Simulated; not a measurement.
# G0W0 on several functionals: CrPbO4 (Crocoite), part 2 of 2

Aim: G0W0 for CrPbO4 (Crocoite) on several starting functionals, at one mesh, band count and screening cutoff.

G0W0 on several functionals, plane waves, PAW. Known limits of the many-body steps: not at the basis limit; no spin polarisation; d states lean on the start; no spin-orbit coupling; coarse k mesh.

So far. Step 2 (G0W0 on LDA): The gap on the mesh goes from 1.79 eV to 3.56 eV, a correction of +1.77 eV. The program marks an edge row as in doubt. Between the two edge states, bare exchange in place of the xc potential would open the gap by 9.71 eV, and correlation takes back 7.94 eV. Step 3 (G0W0 on r2SCAN): Against the run with 2×2×2 mesh, 427 empty bands, screening to 66 eV on LDA, the gap moves by +0.018 eV, while the start moved by +0.24 eV.

In doubt: masses and optical values from hybrid runs of this build are listed as unsure (step 4), which bears on the screening that GW takes from such a start.

**4. G0W0 on HSE06**

This step: G0W0 on HSE06, plane waves, PAW.

File input.yaml:

```yaml
crystal:
  lattice:
    - [6.79, 0.0, 0.0]
    - [0.0, 7.43, 0.0]
    - [-5.2586571924, 0.0, 6.9533725059]
  atoms:
    - { symbol: Cr, position: [0.6827455781, 0.1648256637, 0.7987421291] }
    - { symbol: Cr, position: [0.3172544219, 0.6648256637, 0.7012578709] }
    - { symbol: Cr, position: [0.3172544219, 0.8351743363, 0.2012578709] }
    - { symbol: Cr, position: [0.6827455781, 0.3351743363, 0.2987421291] }
    - { symbol: Pb, position: [0.1871410961, 0.1341125341, 0.7842370291] }
    - { symbol: Pb, position: [0.8128589039, 0.6341125341, 0.7157629709] }
    - { symbol: Pb, position: [0.8128589039, 0.8658874659, 0.2157629709] }
    - { symbol: Pb, position: [0.1871410961, 0.3658874659, 0.2842370291] }
    - { symbol: O, position: [0.6494316439, 0.0945511798, 0.9623487129] }
    - { symbol: O, position: [0.3505683561, 0.5945511798, 0.5376512871] }
    - { symbol: O, position: [0.3505683561, 0.9054488202, 0.0376512871] }
    - { symbol: O, position: [0.6494316439, 0.4054488202, 0.4623487129] }
    - { symbol: O, position: [0.8549356126, 0.3467126587, 0.8754310506] }
    - { symbol: O, position: [0.1450643874, 0.8467126587, 0.6245689494] }
    - { symbol: O, position: [0.1450643874, 0.6532873413, 0.1245689494] }
    - { symbol: O, position: [0.8549356126, 0.1532873413, 0.3754310506] }
    - { symbol: O, position: [0.1828208078, 0.5129152685, 0.7454805302] }
    - { symbol: O, position: [0.8171791922, 1.0129152685, 0.7545194698] }
    - { symbol: O, position: [0.8171791922, 0.4870847315, 0.2545194698] }
    - { symbol: O, position: [0.1828208078, -0.0129152685, 0.2454805302] }
    - { symbol: O, position: [0.4038137271, 0.2105375638, 0.6106746281] }
    - { symbol: O, position: [0.5961862729, 0.7105375638, 0.8893253719] }
    - { symbol: O, position: [0.5961862729, 0.7894624362, 0.3893253719] }
    - { symbol: O, position: [0.4038137271, 0.2894624362, 0.1106746281] }
kpoints:
  mp_grid: { grid: [2, 2, 2] }
hamiltonian:
  xc: hse06
scf:
  occupations: { method: fixed }
gw:
  n_empty_bands: 427
  ecut_chi: 66
  qp_bands: [v4, c4]
  qp_kpoints: band_edges
  screening: { model: contour_deformation }
```

The run is started by

```console
> dft run input.yaml --threads 24 --pin off --max-ram 82944MiB --backend cuda --events-out ev --progress --plain --runs-dir out --devices 1 --max-vram 78GiB
```

Numbers of over 12 decimals in the logs are rounded to 6 here.

The log of the run:

```text
GPUs: using 1 of 1 available (devices: 1).
[...]
davidson cushion auto → on  (no smearing: the cushion is to keep the highest requested band from converging to the state above it; pin scf.eigensolver.cushion to override)
[...]
Crystal: 24 atoms, lattice volume = 350.796 Å³
Basis set: ecut = 420 eV, 6843 PW (Γ)
Bands: 128, of which v1, the nominal top of the filled ones, is band 104 counted from 1 (103 counted from 0)
Symmetry: 4 space group operations
[...]
k-points: 8
[...]
1   105      8.6924   -18.2787    -4.5896   -24.2668  0.7502    10.1263    10.0909  root
     1   106      8.6924   -18.2787    -4.5896   -24.2668  0.7502    10.1263    10.0909  root
     1   107      8.9199   -18.6211    -4.5479   -24.5908  0.7461    10.3807    10.3416  root
[...]
7   105      8.4589   -17.8577    -4.5871   -23.8047  0.7564     9.8506     9.8188  root
     7   106      8.4589   -17.8577    -4.5871   -23.8047  0.7564     9.8506     9.8188  root
     7   107      8.5101   -17.8236    -4.5292   -23.7154  0.7565     9.9047     9.8726  root
     7   108      8.5101   -17.8236    -4.5292   -23.7154  0.7565     9.9047     9.8726  root
```

Wall time 39 s (1 × NVIDIA GB200 (shared by 2 runs) with 24 threads of Arm Neoverse V2, shared host); peak memory 3.1 GiB; 2.8 min of CPU time.

Numbers from this step:

```
bands summed                                 : 531
RPA ε∞ on this mesh (eigenvalues)            : 3.662, 3.870, 4.712
plane waves in the screening matrix          : 431
G0W0 gap on the mesh                         : 3.843 eV
k of the valence top                         : -0.5, 0, -0.5
k of the conduction bottom                   : -0.5, 0, 0
starting gap on the mesh                     : 2.832 eV
least direct G0W0 gap on the computed points : 3.911 eV
```

Against the run with 2×2×2 mesh, 427 empty bands, screening to 66 eV on r2SCAN, the gap moves by +0.26 eV, while the start moved by +0.80 eV.

**5. The starts together**

All on the 2×2×2 mesh with 427 empty bands and screening to 66 eV. Times are wall times on 1 × NVIDIA GB200 (shared by 2 runs) with 24 threads of Arm Neoverse V2, shared host, good to a factor of about two.

```csv
start,starting gap (eV),shift (eV),G0W0 gap (eV),RPA ε∞ (harmonic mean),"Z (valence, conduction)",time
LDA,1.79,+1.77,3.56,5.31,"0.74, 0.72",7.2 s
r2SCAN,2.04,+1.54,3.58,4.68,"0.75, 0.73",10 s
HSE06,2.83,+1.01,3.84,4.03,"0.78, 0.76",39 s
```

The parts of the quasiparticle energy at the two band edges (eV; QP = start + Σx + Σc − Vxc):

```csv
run,edge,start,Σx,Σc,Vxc,Z,QP
LDA,valence top,5.51,-23.88,3.05,-20.97,0.74,5.66
LDA,conduction bottom,7.31,-17.87,-4.89,-24.67,0.72,9.22
r2SCAN,valence top,5.62,-23.82,2.94,-21.00,0.75,5.74
r2SCAN,conduction bottom,7.65,-17.94,-4.86,-24.47,0.73,9.32
HSE06,valence top,5.19,-23.56,2.68,-21.18,0.78,5.49
HSE06,conduction bottom,8.03,-17.30,-4.54,-23.15,0.76,9.34
```

For a hybrid start, Vxc holds its share of exact exchange.

**6. Results**

```yaml
g0w0_lda: 3.56 eV (start 1.79 eV)
g0w0_r2scan: 3.58 eV (start 2.04 eV)
g0w0_hse06: 3.84 eV (start 2.83 eV)
known_limits: not at the basis limit; no spin polarisation; d states lean on the start; no spin-orbit coupling; coarse k mesh
```

What this shows: The starting gaps span 1.04 eV and the G0W0 gaps 0.28 eV. Between LDA and HSE06, 0.28 eV of the 1.04 eV survives, 27 %. HSE06 screens less than LDA (ε∞ 4.03 against 5.31). Of the 0.28 eV by which its G0W0 gap is higher, the correlation part gives +0.73 eV, and exchange with the one-particle terms, which follow the orbitals, −0.44 eV. The smallest correction, +1.01 eV, is on HSE06, the start nearest to reproducing itself. Bands and cutoff are finite, so the gap is not at the basis limit. The miss can reach some tenths of an eV and take either sign; the mesh is an error of its own. The 2×2×2 mesh is coarse for this cell (its supercell is 14 Å along the shortest edge). The RPA ε∞ on it, from the LDA start, is 4.65, 4.98 and 6.69; such meshes misread the long-range screening, most where the gap is narrow. The runs have no spin polarisation. For a closed low-spin shell that is the natural state; where a d or f shell is open it is a constraint, and the gap is then not the crystal's own. With d states at the gap, one-shot GW leans hard on its start. The many-body steps are scalar-relativistic: spin-orbit coupling is not in them. The program marks a band-edge row as in doubt, so the gap is less sure than its digits.

[Paths, hosts, dates, memory and timing lines, banners, echoed tables and standing remarks are left out of the program output.]

[Logs are printed without paths, hosts, clocks, repeated set-up lines and the standing remarks that a program may print on its own settings, such as how far it seeks lower states.]

[Runs of the session that timed out or met a known fault of the program may be left out.]

[Cells called generated may have been cut or substituted from an entry of the Crystallography Open Database or the Materials Project.]

[Hosts, paths, dates, database ids (printed as entryN), source tags and the programs' standing remarks are cut or masked in the printed files.]
